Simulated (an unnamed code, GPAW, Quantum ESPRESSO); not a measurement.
# Strain slopes of the ionisation potential across programs: SnO to GeSe (PBEsol, PAW set soft_1)

How strongly does the ionisation potential of these monolayers follow biaxial strain, and do independent programs agree on it?

All values are computed with PBEsol, plane waves, no spin–orbit coupling. Each program relaxed the atoms itself on the same strained lattices with its own potentials. Slopes are least-squares lines over the strains that all listed programs share, where the band edge keeps its place in the zone.

| sheet | strain range (%) | unnamed code (eV per unit strain) | QE (eV per unit strain) | GPAW (eV per unit strain) |
| --- | --- | --- | --- | --- |
| SnO | -4 to +3 | -4.1 | -4.1 | - |
| T-PtS2 | -1 to +5 | -2.6 | -2.7 | -2.6 |
| MgCl2 | -4 to +2 | 0.8 | 0.8 | - |
| H-MoTe2 | +0 to +4 | 4.7 | 4.8 | - |
| P | -2 to +1 | 5.0 | 4.7 | 5.0 |
| T-MgBr2 | -4 to +3 | 7.3 | 7.2 | - |
| T-SnSe2 | -4 to +5 | 9.3 | 9.3 | 9.3 |
| GeSe | -1 to +2 | 15.1 | 15.3 | - |

The slopes run from -4.1 (SnO) to 15.2 eV per unit strain (GeSe). Programs differ by 0.1 on average and by 0.3 at most (P), against a spread of 19.3 between the sheets.

**Worked step.** A strain of 1 % changes the ionisation potential of SnO by -4.1 × 0.01 = -0.04 eV, taking the programs' mean slope.

Agreement between programs says nothing of the functional's own error.

Measured cost of this study's runs, whether or not they are used above, on shared hosts:

| program | run | level | formula | atoms | k-mesh | cutoff | hardware | runs | wall time |
| --- | --- | --- | --- | --- | --- | --- | --- | --- | --- |
| unnamed code | relaxation of atoms | PBEsol+D3(BJ) | various | 3 to 4 | 6×6×1 | 420 eV | 4 threads of Arm Neoverse V2 | 12 | 1.6 to 17 s each |
| unnamed code | SCF, states at listed k-points and DOS | PBEsol | various | 3 to 4 | 6×6×1 to 12×12×1 | 420 eV | 4 threads of Arm Neoverse V2 | 12 | 3 to 17 s each |
| unnamed code | relaxation of atoms | PBEsol+D3(BJ) | various | 3 to 4 | 6×6×1 | 420 eV | 4 threads of Arm Neoverse V1 | 14 | 1.9 to 22 s each |
| unnamed code | SCF, states at listed k-points and DOS | PBEsol | various | 3 to 4 | 6×8×1 to 12×12×1 | 420 eV | 4 threads of Arm Neoverse V1 | 14 | 4.3 to 23 s each |
| unnamed code | relaxation of atoms | PBEsol+D3(BJ) | SnO; MgBr2 | 3 to 4 | 6×6×1 | 420 eV | 4 threads of Intel Xeon Platinum 8488C (Sapphire Rapids) | 2 | 1.2 to 7.9 s each |
| unnamed code | SCF, states at listed k-points and DOS | PBEsol | SnO; MgBr2 | 3 to 4 | 8×8×1 to 12×12×1 | 420 eV | 4 threads of Intel Xeon Platinum 8488C (Sapphire Rapids) | 2 | 2.4 to 7.9 s each |
| unnamed code | relaxation of atoms | PBEsol+D3(BJ) | PtS2; MgCl2; MgBr2 | 3 | 6×6×1 | 420 eV | 4 threads of Intel Xeon at 2.60GHz (Ice Lake) | 5 | 1.2 to 4.1 s each |
| unnamed code | SCF, states at listed k-points and DOS | PBEsol | PtS2; MgCl2; MgBr2 | 3 | 8×8×1 to 12×12×1 | 420 eV | 4 threads of Intel Xeon at 2.60GHz (Ice Lake) | 5 | 2.6 to 4.8 s each |
| unnamed code | relaxation of atoms | PBEsol+D3(BJ) | various | 3 to 4 | 6×6×1 | 420 eV | 4 threads of Intel Xeon at 2.50GHz (Skylake/Cascade Lake) | 10 | 5 to 16 s each |
| unnamed code | SCF, states at listed k-points and DOS | PBEsol | various | 3 to 4 | 6×8×1 to 12×12×1 | 420 eV | 4 threads of Intel Xeon at 2.50GHz (Skylake/Cascade Lake) | 10 | 8.3 to 17 s each |
| unnamed code | relaxation of atoms | PBEsol+D3(BJ) | PtS2; GeSe | 3 to 4 | 6×6×1 | 420 eV | 4 threads of Intel Xeon Platinum 8375C at 2.90GHz (Ice Lake) | 2 | 1.7 to 10 s each |
| unnamed code | SCF, states at listed k-points and DOS | PBEsol | PtS2; GeSe | 3 to 4 | 8×6×1 to 12×12×1 | 420 eV | 4 threads of Intel Xeon Platinum 8375C at 2.90GHz (Ice Lake) | 2 | 3 to 11 s each |
| unnamed code | relaxation of atoms | PBEsol+D3(BJ) | MgCl2; Te2Mo | 3 | 6×6×1 | 420 eV | 4 threads of Intel Xeon at 2.70GHz | 3 | 5.8 to 7.7 s each |
| unnamed code | SCF, states at listed k-points and DOS | PBEsol | MgCl2; Te2Mo | 3 | 8×8×1 to 12×12×1 | 420 eV | 4 threads of Intel Xeon at 2.70GHz | 3 | 9.3 to 14 s each |
| unnamed code | relaxation of atoms | PBEsol+D3(BJ) | MgCl2 | 3 | 6×6×1 | 420 eV | 4 threads of Intel Xeon 6975P-C (Granite Rapids) | 1 | 2.2 s |
| unnamed code | SCF, states at listed k-points and DOS | PBEsol | MgCl2 | 3 | 8×8×1 | 420 eV | 4 threads of Intel Xeon 6975P-C (Granite Rapids) | 1 | 3.9 s |
| unnamed code | relaxation of atoms | PBEsol+D3(BJ) | SnSe2 | 3 | 6×6×1 | 420 eV | 4 threads of AMD EPYC (Zen 3) | 2 | 15 to 17 s each |
| unnamed code | SCF, states at listed k-points and DOS | PBEsol | SnSe2 | 3 | 12×12×1 | 420 eV | 4 threads of AMD EPYC (Zen 3) | 2 | 15 to 17 s each |
| unnamed code | relaxation of atoms | PBEsol+D3(BJ) | SnSe2 | 3 | 6×6×1 | 420 eV | 4 threads of AMD EPYC 9B45 (Zen 5) | 1 | 1.1 s |
| unnamed code | SCF, states at listed k-points and DOS | PBEsol | SnSe2 | 3 | 12×12×1 | 420 eV | 4 threads of AMD EPYC 9B45 (Zen 5) | 1 | 1.8 s |
| unnamed code | relaxation of atoms | PBEsol+D3(BJ) | SnSe2 | 3 | 6×6×1 | 420 eV | 4 threads of AMD EPYC 7B13 (Zen 3) | 1 | 2.2 s |
| unnamed code | SCF, states at listed k-points and DOS | PBEsol | SnSe2 | 3 | 12×12×1 | 420 eV | 4 threads of AMD EPYC 7B13 (Zen 3) | 1 | 4.4 s |

Each time is that of one step. Some steps read the files of earlier runs, which need not all be listed here.

[This study's Quantum ESPRESSO runs used version 7.5.]
